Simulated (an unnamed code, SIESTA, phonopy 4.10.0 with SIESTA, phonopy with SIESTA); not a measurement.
# ZrO2 (Cubic zirconia): what a setting does to phonons from forces, part 2 of 2

Wanted: convergence of finite-displacement phonons of ZrO2 (Cubic zirconia).

unnamed code; DFT PBE, scalar-relativistic, plane waves, PAW (first level; the others are named where they enter).

So far, highest optical zone-centre mode (no LO-TO term) (cm⁻¹): step 5 (linear response in the unnamed code, PBE) 549; step 7 (from forces to phonons, cutoff 600 Ry) 570; step 10 (force constants by phonopy, cutoff 80 Ry) 1148; step 13 (from forces to phonons, cutoff 150 Ry) 531; step 16 (force constants by phonopy, cutoff 250 Ry) 572.

The database entry behind the starting cell differs from later determinations by our own check (about 0.5 % short), so it need not match the best structure at ambient conditions.

### 18. Forces on displaced atoms, cutoff 400 Ry

The input, forces.py:

```python
import os
import numpy as np
from ase.io import read, write
from ase.units import Rydberg
from ase.calculators.siesta import Siesta
from ase.calculators.siesta.parameters import Species
from glob import glob

def calculator(label):
    return Siesta(label='siesta', directory=label, command='mpirun -n 2 siesta < PREFIX.fdf > PREFIX.out', xc='PBE', basis_set='DZP',
                  energy_shift=0.005 * Rydberg, mesh_cutoff=400 * Rydberg, spin='non-polarized', pseudo_path=os.path.abspath('pseudo'), symlink_pseudos=True,
                  species=[Species(symbol=e, basis_set='DZP', pseudopotential=e + '.psml') for e in ['Zr', 'O']],
                  fdf_arguments={'kgrid.MonkhorstPack': ['8 0 0 0.0', '0 8 0 0.0', '0 0 8 0.0'], 'SCF.DM.Tolerance': 1e-6, 'MaxSCFIterations': 200, 'SCF.MustConverge': True,
                                 'ElectronicTemperature': '0.01 eV', 'SCF.Mixer.Weight': 0.2, 'SCF.Mixer.History': 8, 'Diag.ParallelOverK': True})

forces = []
for name in sorted(glob('POSCAR-*')):
    atoms = read(name, format='vasp')
    atoms.calc = calculator(name.replace('POSCAR', 'disp'))
    forces.append(atoms.get_forces())
    print(name, 'energy', round(atoms.get_potential_energy(), 6), 'eV  largest force', round(float(abs(forces[-1]).max()), 5), 'eV/A', flush=True)
np.save('forces.npy', np.array(forces))
```

The input, POSCAR:

```
Zr O 
 1.0000000000000000
    -2.5579041824000002    0.0000000000000000    2.5579041824000002
     0.0000000000000000    2.5579041824000002    2.5579041824000002
    -2.5579041824000002    2.5579041824000002    0.0000000000000000
 Zr  O  
   1   2
Direct
 -0.0000000000000000  0.0000000000000000 -0.0000000000000000
  0.7500000000000000  0.7500000000000000  0.7500000000000000
  0.2500000000000000  0.2500000000000000  0.2500000000000000
```

The input, displace.py:

```python
import phonopy
from phonopy.interface.calculator import read_crystal_structure, write_supercells_with_displacements

cell, info = read_crystal_structure('POSCAR', interface_mode='vasp')
ph = phonopy.Phonopy(cell, supercell_matrix=[1, 1, 1], primitive_matrix='P')
ph.generate_displacements(distance=0.02)
write_supercells_with_displacements('vasp', ph.supercell, ph.supercells_with_displacements)
ph.save('phonopy_disp.yaml')
print(len(ph.supercells_with_displacements), 'displaced supercells of', len(ph.supercell), 'atoms')
```

Run with:

```bash
> python displace.py
> python forces.py
```

The largest force components lie between 0.088 and 0.16 eV/Å.

### 19. From forces to phonons, cutoff 400 Ry

The input, phonons.py:

```python
import numpy as np
import phonopy

ph = phonopy.load('phonopy_disp.yaml', produce_fc=False, is_nac=False)
f = np.load('forces.npy')
ph.forces = f - f.mean(axis=1, keepdims=True)
ph.produce_force_constants()
ph.symmetrize_force_constants()
ph.run_qpoints([[0, 0, 0]])
print('THz', np.round(ph.qpoints.frequencies[0], 3))
ph.set_irreps([0, 0, 0], degeneracy_tolerance=0.05)
ph.show_irreps()
```

Run with:

```bash
> python phonons.py
```

The highest optical mode goes from 549 cm⁻¹ in the first run to 577 cm⁻¹ in the same cell.

### 20. Side by side: unnamed-code PBE and SIESTA PBE DZP, grid 400 Ry

Worked out from the results:

- root-mean-square difference: 40.19 cm⁻¹
- largest difference: 49.4 cm⁻¹

Optical modes, paired by symmetry label. Frequencies side by side, by row:

```
q (reciprocal lattice)  mode  unnamed PBE (cm⁻¹)  SIESTA PBE DZP, grid 400 Ry (cm⁻¹)
                 0 0 0     4              219.6                                 269
                 0 0 0     5              219.6                                 269
                 0 0 0     6              219.6                                 269
                 0 0 0     7              548.7                               576.8
                 0 0 0     8              548.7                               576.8
                 0 0 0     9              548.7                               576.8
```

The largest difference on the solved modes is 49.4 cm⁻¹, 9.0 % of the first level's highest frequency, on a mode that goes from 220 to 269 cm⁻¹.

### 21. The ladder

Results are set side by side.

Optical modes at the zone centre, no LO-TO term. Levels:

```
                      level  volume (Å³/atom)  highest (cm⁻¹)  median (cm⁻¹)  lowest optical (cm⁻¹)  imaginary modes  CPU time (s)
                unnamed PBE             11.16           548.7          384.2                  219.6                0          45.4
SIESTA PBE DZP, grid 600 Ry             11.16           569.6          418.5                  267.4                0             -
 SIESTA PBE DZP, grid 80 Ry             11.16            1148          806.1                  463.9                0             -
SIESTA PBE DZP, grid 150 Ry             11.16             531          393.3                  255.6                0             -
SIESTA PBE DZP, grid 250 Ry             11.16           571.6          413.8                    256                0             -
SIESTA PBE DZP, grid 400 Ry             11.16           576.8          422.9                    269                0             -
```

The highest mode spans 531.0 to 1148.4 cm⁻¹ over the rows.

### 22. Summary of results

```yaml
space_group_after_relaxation: Fm-3m
volume_per_atom: 11.2 Å³
gap_on_the_k_mesh: 3.32 eV
highest_and_lowest_optical_mode_dft_pbe: 549 and 220 cm⁻¹
highest_and_lowest_optical_mode_siesta_pbe_dzp_grid_600_ry: 570 and 267 cm⁻¹
highest_and_lowest_optical_mode_siesta_pbe_dzp_grid_80_ry: 1148 and 464 cm⁻¹
highest_and_lowest_optical_mode_siesta_pbe_dzp_grid_150_ry: 531 and 256 cm⁻¹
highest_and_lowest_optical_mode_siesta_pbe_dzp_grid_250_ry: 572 and 256 cm⁻¹
highest_and_lowest_optical_mode_siesta_pbe_dzp_grid_400_ry: 577 and 269 cm⁻¹
highest_optical_zone_centre_mode_no_lo_to_term_first_level: 548.7 cm⁻¹
```

What this shows: No other member holds the modes within 5 cm⁻¹ of grid 600 Ry; the nearest moves one by 7.2 cm⁻¹, so the series doesn't show convergence. Against the linear-response reference grid 600 Ry misses by 6.7 % of its highest frequency (root mean square), an offset that the series doesn't resolve (program, basis, potentials). With unnamed-code PBE the optical modes of ZrO2 (Cubic zirconia) at the zone centre run from 220 to 549 cm⁻¹, so it is stable at Γ. Without the LO-TO term the highest polar mode is the transverse one. No row of the table has an imaginary mode at the zone centre; other wavevectors were not solved. All members share one cell. These are harmonic frequencies at zero temperature: anharmonic shifts and linewidths and thermal expansion are left out.

[Host names and launcher messages were left out of these logs when they were recorded.]

[Logs are printed without paths, hosts, clocks, repeated set-up lines and the standing remarks that a program may print on its own settings, such as how far it seeks lower states.]

[Hosts, paths, dates, database ids (printed as entryN), source tags and the programs' standing remarks are cut or masked in the printed files.]
